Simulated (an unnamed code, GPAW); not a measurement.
# Polarisability and absorbance of two-dimensional TeMoS (model structure), part 2 of 2

A sheet has no bulk dielectric constant, so the results for TeMoS (model structure) are given per area. The cell was made here by substitution or stacking, whether or not such a phase is known. The cell is first relaxed with the unnamed code.

GPAW 26.7.0; DFT, PBE, plane-wave PAW (GPAW data sets), scalar-relativistic, RPA, optical limit.

So far: Starting point; Relaxation.

### Step 3. Ground state

The self-consistent density comes first; it also tells whether there is a gap, which decides the occupations and the need for a Drude term.

This step: DFT, PBE, plane-wave PAW (GPAW data sets), scalar-relativistic, ground state (GPAW 26.7.0).

The cell differs from the one that the last finished run ended in (c 30.487 → 19.207 Å).

The input, gs.py:

```python
from ase import Atoms
from ase.dft.bandgap import bandgap
from gpaw import GPAW, PW, FermiDirac

atoms = Atoms(['Te', 'Mo', 'S'],
              cell=[[3.367222236825, 0.000000000000, 0.000000000000],
                    [-1.683611118412, 2.916099997278, 0.000000000000],
                    [0.000000000000, 0.000000000000, 19.206531510000]],
              scaled_positions=[[0.666666666667, 0.333333333333, 0.412120842600],
                                [0.000000000000, 0.000000000000, 0.511240826400],
                                [0.666666666667, 0.333333333333, 0.587879157400]],
              pbc=[True, True, False])
atoms.calc = GPAW(mode=PW(400), xc='PBE', kpts={'size': (8, 8, 1), 'gamma': True},
                  occupations=FermiDirac(0.05), maxiter=150, txt='gs.txt')
print('energy (eV)', atoms.get_potential_energy())
print('Fermi level (eV)', atoms.calc.get_fermi_level())
print('valence electrons', atoms.calc.get_number_of_electrons())
print('gap (eV)', bandgap(atoms.calc, output=None)[0])
print('direct gap (eV)', bandgap(atoms.calc, direct=True, output=None)[0])
atoms.calc.write('gs.gpw')
```

The run is started by

```
$ OMP_NUM_THREADS=1 python gs.py
```

Numbers of over 12 decimals in the logs are rounded to 6 here.

What it wrote:

```text
__  _  _
 | _ |_)|_||  |
 |__||  | ||/\| - 26.7.0

Versions:
  Python: 3.12.14
  ASE:    3.29.0
  Numpy:  2.5.5
  Scipy:  1.18.1
  Libxc:  7.0.0

Input parameters:
  mode=PW(ecut=400.0),
  kpts=MonkhorstPack(size=(8, 8, 1), gamma=True),
  maxiter=150,
  occupations=Occupations(name='fermi-dirac', width=0.05, fixmagmom=False),
  xc=XC(name='PBE')

Diagonalizing LCAO Hamiltonian
Converting LCAO to pw mode

            S

       Mo

            Te

Atoms  # Å, Bohr magnetons
|   | symbol |        x |        y |         z |    initial magnetic moments |
| 0 |     Te | 1.683611 | 0.972033 |  7.915412 | ( 0.0000,  0.0000,  0.0000) |
| 1 |     Mo | 0.000000 | 0.000000 |  9.819163 | ( 0.0000,  0.0000,  0.0000) |
| 2 |      S | 1.683611 | 0.972033 | 11.291120 | ( 0.0000,  0.0000,  0.0000) |

Unit cell  # Å
| periodic |         x |        y |         z |   lengths |     angles |
|      yes |  3.367222 | 0.000000 |  0.000000 |  3.367222 |  90.000000 |
|      yes | -1.683611 | 2.916100 |  0.000000 |  3.367222 |  90.000000 |
|       no |  0.000000 | 0.000000 | 19.206532 | 19.206532 | 120.000000 |

Number of symmetries: 6
Symmetry operations  # r_c * U_cc + t_c -> r_c
|   | kind |            matrix            |
| 0 |  σ   |  1, 1, 0,  0,-1, 0,  0, 0, 1 |
| 1 |  E   |  1, 0, 0,  0, 1, 0,  0, 0, 1 |
| 2 |  C3  |  0, 1, 0, -1,-1, 0,  0, 0, 1 |
| 3 |  σ   |  0,-1, 0, -1, 0, 0,  0, 0, 1 |
| 4 |  σ   | -1, 0, 0,  1, 1, 0,  0, 0, 1 |
| 5 |  C3  | -1,-1, 0,  1, 0, 0,  0, 0, 1 |

BZ-sampling:
  Number of BZ points: 64
  Number of IBZ points: 10

  Monkhorst-Pack size: [8, 8, 1]
  Monkhorst-Pack shift: [0.0625, 0.0625, 0.0]

K-points  # in reciprocal-cell coordinates
|   |                                coordinates |     weight |
| 0 | (  0.00000000,   0.00000000,   0.00000000) | 0.01562500 |
| 1 | (  0.12500000,   0.00000000,   0.00000000) | 0.09375000 |
| 2 | (  0.25000000,  -0.12500000,   0.00000000) | 0.09375000 |
| 3 | (  0.25000000,   0.00000000,   0.00000000) | 0.09375000 |
| 4 | (  0.37500000,  -0.12500000,   0.00000000) | 0.18750000 |
| 5 | (  0.37500000,   0.00000000,   0.00000000) | 0.09375000 |
| 6 | (  0.37500000,   0.37500000,   0.00000000) | 0.09375000 |
| 7 | (  0.50000000,   0.25000000,   0.00000000) | 0.09375000 |
| 8 | (  0.50000000,   0.37500000,   0.00000000) | 0.18750000 |
| 9 | (  0.50000000,   0.50000000,   0.00000000) | 0.04687500 |

Plane wave coefficients: 3507
Cutoff: 400.0 eV

Spin-components: 1 (collinear spins)
Bands:           20
Projectors:      16
Spin-degeneracy: 2
Datatype:        complex128

Parallelization:
  kpt:    1
  domain: 1
  band:   1

Density:
  Valence electrons: 26.0
  Components: 1
  Grid points: [16 16 90]
  Charge: 0.0  # |e|

Potential:
  Grid points: [16 16 90]

species:
  Te:
    name:    Tellurium
    id:
    Z:       52.0
    valence: 6
    core:    46
    charge:  0.0  # [|e|]
    compensation charges:
      type: gauss
      rc: 0.36  # [Å]
      lmax: 2
    cutoffs:
      filter: 2.09  # [Å]
      core: 3.17  # [Å]
    projectors
    | kind |    occ | energy [eV] | rcut [Å] |
    |   5s |  2.000 |     -15.089 |    1.180 |
    |   5p |  4.000 |      -5.955 |    1.196 |
    |    s |        |      12.123 |    1.180 |
    |    p |        |      21.256 |    1.196 |
    |    d |        |       0.000 |    1.238 |

    Using partial waves for Te as LCAO basis

  Mo:
    name:    Molybdenum
    id:
    Z:       42.0
    valence: 14
    core:    28
    charge:  0.0  # [|e|]
    compensation charges:
      type: gauss
      rc: 0.38  # [Å]
      lmax: 2
    cutoffs:
      filter: 2.16  # [Å]
      core: 1.42  # [Å]
    projectors
    | kind |    occ | energy [eV] | rcut [Å] |
    |   4s |  2.000 |     -64.307 |    1.238 |
    |   5s |  1.000 |      -4.084 |    1.238 |
    |   4p |  6.000 |     -38.491 |    1.296 |
    |   5p |  0.000 |      -1.044 |    1.296 |
    |   4d |  5.000 |      -3.754 |    1.296 |
    |    d |        |      23.458 |    1.296 |

    Using partial waves for Mo as LCAO basis

  S:
    name:    Sulfur
    id:
    Z:       16.0
    valence: 6
    core:    10
    charge:  0.0  # [|e|]
    compensation charges:
      type: gauss
      rc: 0.24  # [Å]
      lmax: 2
    cutoffs:
      filter: 1.77  # [Å]
      core: 1.66  # [Å]
    projectors
    | kind |    occ | energy [eV] | rcut [Å] |
    |   3s |  2.000 |     -17.254 |    0.974 |
    |   3p |  4.000 |      -7.008 |    0.979 |
    |    s |        |       9.957 |    0.974 |
    |    p |        |      20.203 |    0.979 |
    |    d |        |       0.000 |    0.900 |

    Using partial waves for S as LCAO basis

Reference energy: -305782.375963  # eV

eigensolver:
  PPCG
  Converge bands: occupied
  niter=2

density mixing:
  MSR1-Mixer
  Pratt-step length: 0.05
  Maximum mixing coefficient: 0.75
  Old densities: 10
  SVD Regularization: 0.005
  Good broyden scale: 1.0
  Trust region scale: 1.0
  Backstep threshold: 4.0
  History deletion threshold: 6.0
  Fourier metric: weight=20.0, sigma=0.015

occupation numbers:
  Fermi-Dirac:
    width: 0.0500  # eV

poisson solver:
  ecut: 3200.0  # eV

xc functional:
  name: PBE with 2 nearest neighbor stencil

convergence criteria:
- Maximum [total energy] change in last 3 cyles: 0.0005 eV / valence electron
- Maximum integral of absolute [dens]ity change: 0.0001 electrons / valence electron
- Maximum integral of absolute [eigenst]ate change: 4e-08 eV^2 / valence electron
maximum number of iterations: 150

SCF iterations
|iter     |      energy | eigst |  dens |
|iter:   1||  -21.381478 | +0.30 |       |
|iter:   2||  -20.960795 | -1.39 | -1.01 |
|iter:   3||  -20.107598 | -1.08 | -1.07 |
|iter:   4||  -20.150566 | -1.82 | -1.51 |
|iter:   5||  -20.096669 | -2.08 | -1.66 |
|iter:   6||  -20.085452 | -2.80 | -1.86 |
|iter:   7||  -20.084599c| -3.60 | -2.51 |
|iter:   8||  -20.084518c| -4.40 | -2.92 |
|iter:   9||  -20.084515c| -5.56 | -3.43 |
|iter:  10||  -20.084516c| -6.50 | -4.13c|
|iter:  11||  -20.084516c| -7.34 | -4.74c|
|iter:  12||  -20.084516c| -7.84c| -5.34c|

Converged in 12 steps
Energy contributions relative to reference atoms: (reference = -305782.375963)

Energy contributions:
  Kinetic:           1.741046
  Coulomb:          -7.077527
  Zero:             -0.136667
  External:          0.000000
  Xc:              -14.611367
  Entropy:          -0.000002
  Spinorbit:         0.000000
  ----------------------------
  Free energy:     -20.084517
  Extrapolated:    -20.084516

dipole moment: (-1.555562, -13.615977, -0.113341)  # |e|*Ang

Fermi level: -0.133
Eigenvalues  # (at kpt = [0.000, 0.000, 0.000])
| band index |      eig [eV] | occ [0-2] |
|          0 |       -61.712 |     2.000 |
|        ... |               |           |
|          5 |       -13.216 |     2.000 |
|          6 |        -6.089 |     2.000 |
|          7 |        -3.397 |     2.000 |
|          8 |        -3.397 |     2.000 |
|          9 |        -3.147 |     2.000 |
|         10 |        -1.680 |     2.000 |
|         11 |        -1.680 |     2.000 |
|         12 |        -0.644 |     2.000 |
|         13 |         1.803 |     0.000 |
|         14 |         1.803 |     0.000 |
|         15 |         2.853 |     0.000 |
|         16 |         2.853 |     0.000 |
|         17 |         3.322 |     0.000 |
|         18 |         4.495 |     0.000 |
|         19 |         4.690 |     0.000 |

Gap: 1.114 eV
Transition (v -> c):
  (s=0, k=0, n=12, [0.00, 0.00, 0.00]) -> (s=0, k=6, n=13, [0.38, 0.38, 0.00])
Direct/indirect transitions are different
Direct gap: 1.531 eV
Transition at: (s=0, k=6, n=12, [0.38, 0.38, 0.00])
vacuum-level: 4.476  # V

--- standard output ---
energy (eV) -20.084516
Fermi level (eV) -0.133494
valence electrons 26.0
gap (eV) 1.113762
direct gap (eV) 1.531162
```

Read-outs, printed or worked out from the files:

```
energy                 : -20.08 eV
Fermi energy           : -0.1335 eV
gap on the k-mesh      : 1.114 eV
direct gap on the mesh : 1.531 eV
electrons              : 26
```

There is a gap, 1.11 eV on this mesh (points off the mesh can give less), so no carriers' term is needed.

### Step 4. Bands for the response

At the fixed density, many empty bands are solved on the mesh of the response, since the spectrum sums over them.

This step: DFT, PBE, plane-wave PAW (GPAW data sets), scalar-relativistic, bands at fixed density (GPAW 26.7.0).

The input, nscf.py:

```python
from ase.dft.bandgap import bandgap
from gpaw import GPAW, FermiDirac

calc = GPAW('gs.gpw').fixed_density(kpts={'size': (24, 24, 1), 'gamma': True}, nbands=53, convergence={'bands': 47},
                                    occupations=FermiDirac(0.001), txt='nscf.txt')
print('gap (eV)', bandgap(calc, output=None)[0])
print('direct gap (eV)', bandgap(calc, direct=True, output=None)[0])
print('top band over the Fermi level (eV)', min(calc.get_eigenvalues(kpt=k)[46] for k in range(len(calc.get_ibz_k_points()))) - calc.get_fermi_level())
calc.write('full.gpw', mode='all')
```

The run is started by

```
$ OMP_NUM_THREADS=1 python nscf.py
```

What it wrote:

```text
Diagonalizing LCAO Hamiltonian
Converting LCAO to pw mode
convergence criteria:
- Maximum integral of absolute [eigenst]ate change: 4e-08 eV^2 / valence electron
maximum number of iterations: 150

SCF iterations
|iter     |      energy | eigst |  dens |
|iter:   1||             | +3.36 |       |
|iter:   2||             | +2.06 |       |
|iter:   3||             | +1.17 |       |
|iter:   4||             | +0.18 |       |
|iter:   5||             | -0.66 |       |
|iter:   6||             | -1.52 |       |
|iter:   7||             | -2.27 |       |
|iter:   8||             | -3.05 |       |
|iter:   9||             | -3.76 |       |
|iter:  10||             | -4.48 |       |
|iter:  11||             | -5.15 |       |
|iter:  12||             | -5.83 |       |
|iter:  13||             | -6.43 |       |
|iter:  14||             | -6.99 |       |
|iter:  15||             | -7.42c|       |
SCF steps: 15
  __  _  _
 | _ |_)|_||  |
 |__||  | ||/\| - 26.7.0

Versions:
  Python: 3.12.14
  ASE:    3.29.0
  Numpy:  2.5.5
  Scipy:  1.18.1
  Libxc:  7.0.0

Input parameters:
  mode=PW(ecut=400.0),
  convergence={'bands': 47},
  gpts=array([16, 16, 90]),
  kpts=MonkhorstPack(size=(24, 24, 1), gamma=True),
  maxiter=150,
  nbands=53,
  occupations=Occupations(name='fermi-dirac', width=0.001, fixmagmom=False),
  parallel={},
  xc=XC(name='PBE')

--- standard output ---
gap (eV) 1.004196
direct gap (eV) 1.384197
top band over the Fermi level (eV) 16.683426
```

Numbers from this step:

| Property | Result |
| --- | --- |
| gap on the k-mesh | 1.004 eV |
| direct gap on the mesh | 1.384 eV |

### Step 5. Dielectric function, RPA

Local fields let the induced charge screen the field inside the cell, which as a rule lowers ε, most along directions where the density is uneven.

This step: DFT, PBE, plane-wave PAW (GPAW data sets), scalar-relativistic, RPA, optical limit (GPAW 26.7.0).

The input, df.py:

```python
from gpaw.response.df import DielectricFunction

df = DielectricFunction('full.gpw', frequencies={'type': 'nonlinear', 'domega0': 0.03, 'omega2': 8},
                        ecut=30,
                        eta=0.1,
                        nbands=47,
                        truncation='2D',
                        txt='df.txt')
for direction in ['x', 'z']:
    df.get_polarizability(xc='RPA', direction=direction, filename=f'df_{direction}.csv')
```

The run is started by

```
$ OMP_NUM_THREADS=1 python df.py
```

What it wrote:

```text
Using integrator: PointIntegrator
NonLinearFrequencyDescriptor(from 0.000 to 81.948 eV, 522 points)
Nonperiodic BCs:  [False False  True]
Using integrator: PointIntegrator
NonLinearFrequencyDescriptor(from 0.000 to 81.948 eV, 522 points)
Nonperiodic BCs:  [False False  True]

Calculating chi0 body with:
    Ground state adapter containing:
    Number of spins: 1
    Number of kpoints: 576
    Number of irreducible kpoints: 61
    Number of completely occupied states: 13
    Number of partially occupied states: 13

    Linear response parametrization:
    q_c: [0.0, 0.0, 0.0]
    Number of frequency points: 522
    Planewave cutoff: 30.0
    Number of bands: 47
    Number of planewaves: 83
    Broadening (eta): 0.1

Integrating chi0 body.

Symmetries of q_c:
    Direct symmetries (Uq -> q): 6
    Indirect symmetries (TUq -> q): 6
In total 12 allowed symmetries.

61 groups of equivalent kpoints. 89.409722% reduction.

Integral kind: spectral function

Calculating chi0 optical extensions with:
    Ground state adapter containing:
    Number of spins: 1
    Number of kpoints: 576
    Number of irreducible kpoints: 61
    Number of completely occupied states: 13
    Number of partially occupied states: 13

    Linear response parametrization:
    Number of frequency points: 522
    Planewave cutoff: 30.0
    Number of bands: 47
    Number of planewaves: 83
    Broadening (eta): 0.1
Integrating chi0 head and wings.

Symmetries of q_c:
    Direct symmetries (Uq -> q): 6
    Indirect symmetries (TUq -> q): 6
In total 12 allowed symmetries.

61 groups of equivalent kpoints. 89.409722% reduction.

Integral kind: spectral function wings
```

This step gave:

| Quantity | Value |
| --- | --- |
| static polarisability along x | 8.354 Å |
| strongest absorbance peak | 3.209 eV |
| peak absorbance | 20.22 % |

Some rows of df_x.csv (energy; Re and Im without local fields; Re and Im with them):

```text
0.000000, 8.780612, -0.000000, 8.354533, -0.000000
0.460735, 9.067163, 0.132929, 8.615768, 0.120732
0.943989, 10.260038, 0.429435, 9.686128, 0.378937
1.451455, 13.280271, 4.265531, 12.491253, 3.429803
1.984998, 7.855302, 7.817331, 8.478124, 8.078253
2.546682, 8.496982, 11.739468, 8.838232, 11.280284
3.138794, 3.416451, 12.141686, 3.423336, 12.094267
3.763875, -2.040319, 7.405834, -2.396021, 7.525448
4.424758, -1.450086, 5.937495, -1.812498, 5.495687
5.124608, -0.922782, 5.270853, -0.910592, 4.575992
5.866977, -2.387051, 3.776911, -2.320158, 3.810248
6.655862, -1.530293, 1.967928, -1.578726, 1.934849
7.495775, -0.686384, 1.840047, -0.768378, 1.769906
8.391833, -0.134153, 1.921656, -0.442047, 1.712791
9.349861, -1.106401, 2.445360, -1.006548, 2.084669
10.376517, -1.074245, 1.958232, -1.014386, 1.629057
11.479449, -1.204461, 1.395504, -1.098824, 1.166635
12.667487, -1.242415, 0.919714, -1.094102, 0.792757
13.950874, -1.207982, 0.806346, -0.939538, 0.705368
15.341572, -1.069982, 0.521378, -0.805501, 0.465326
```

Values under the direct gap are tails of Lorentzian lines. Absorbance of the free sheet, E ∥ x against photon energy; read off at these points:

```tsv
photon energy (eV)	absorbance of the free sheet, E ∥ x (%)
0.00	0
0.50	0.0426
1.00	0.279
1.50	3.54
2.00	9.05
2.50	14.4
2.74	19.1
3.00	16.9
3.22	20.2
3.50	18.8
4.00	14.3
4.11	15.4
4.50	13.0
5.00	12.2
5.32	14.1
5.50	14.0
6.00	11.1
6.50	7.77
7.00	7.82
7.50	7.81
8.00	7.76
8.50	8.81
9.00	11.1
9.15	11.4
9.50	10.5
10.00	10.2
10.50	9.76
11.00	9.16
11.50	7.83
12.00	8.13
12.50	6.97
13.00	6.13
13.50	6.57
14.00	5.80
14.50	5.57
15.00	4.93
15.50	4.34
16.00	4.56
16.50	5.11
```

The Im polarisability per area has structure finer than the step of the table below, so its rows give means over 0.5 eV, whole bins alone (the curve runs from 0 to 16.6 eV). Peaks (eV: height): E ∥ x 1.91: 8.65, 2.70: 13.7, 3.18: 12.6.

Values under the direct gap are tails of Lorentzian lines. Table of Im polarisability per area by photon energy; means over each step:

```tsv
photon energy (eV)	E ∥ x (Å)	E ∥ z (Å)
0.5	0.139	2.3e-4
1.0	0.505	5.2e-4
1.5	3.77	0.00145
2.0	7.43	0.00520
2.5	10.9	0.00943
3.0	11.6	0.00845
3.5	10.2	0.0116
4.0	6.72	0.0150
4.5	5.06	0.0167
5.0	4.38	0.0207
5.5	4.52	0.0412
6.0	3.21	0.0438
6.5	1.94	0.0561
7.0	1.87	0.0663
7.5	1.81	0.0722
8.0	1.70	0.0756
8.5	1.80	0.0817
9.0	2.15	0.0954
9.5	1.97	0.0938
10.0	1.73	0.104
10.5	1.59	0.123
11.0	1.44	0.120
11.5	1.19	0.120
12.0	1.15	0.121
12.5	0.931	0.151
13.0	0.808	0.177
13.5	0.803	0.185
14.0	0.703	0.198
14.5	0.647	0.215
15.0	0.551	0.204
15.5	0.467	0.233
16.0	0.476	0.257
```

Table of Re polarisability per area by photon energy:

```tsv
photon energy (eV)	E ∥ x (Å)	E ∥ z (Å)
0	8.35	0.420
1	9.91	0.423
2	8.38	0.430
3	3.59	0.434
4	-1.20	0.444
5	-0.922	0.468
6	-2.71	0.469
7	-1.04	0.478
8	-0.803	0.478
9	-0.562	0.494
10	-1.05	0.508
11	-1.18	0.507
12	-1.13	0.550
13	-0.934	0.578
14	-0.926	0.601
15	-0.876	0.614
16	-0.668	0.704
```

### Step 6. What came out

```
static polarisability along x : 8.35 Å
strongest absorbance peak     : 3.21 eV
peak absorbance               : 20.2 %
```

**Reading.** At this level (PBE, RPA) the TeMoS sheet has a static in-plane polarisability of 8.35 Å and absorbs 9.3 % of green light at normal incidence. In the base run the highest peak of the absorbance is 20.2 % of normally incident light, at 3.21 eV (E ∥ x, up to 17 eV). On the mesh the gap is 1.00 eV and the least direct gap 1.38 eV, so on this mesh the band edges lie at different points. Excitons and phonon-assisted transitions are missing; PBE gaps are as a rule too small, which pulls the onset down and the polarisability up. Spin-orbit coupling is left out although heavy atoms are present. The sum runs over mesh points, so small or evenly spaced maxima can still be ripples of the mesh. The curves end at 17 eV, about where the summed bands run out. GPAW gives the polarisability directly, with the Coulomb interaction cut off across the sheet. In this version of GPAW the matrix elements of the optical limit are incomplete, which can lower ε − 1 by up to a tenth where first-row anions or d states rule, and shift it by more in d metals.

[Machine, clock and banner lines and Python warnings are left out of the logs.]

[Logs are printed without paths, hosts, clocks, repeated set-up lines and the standing remarks that a program may print on its own settings, such as how far it seeks lower states.]

[Hosts, paths, dates, database ids (printed as entryN), source tags and the programs' standing remarks are cut or masked in the printed files.]
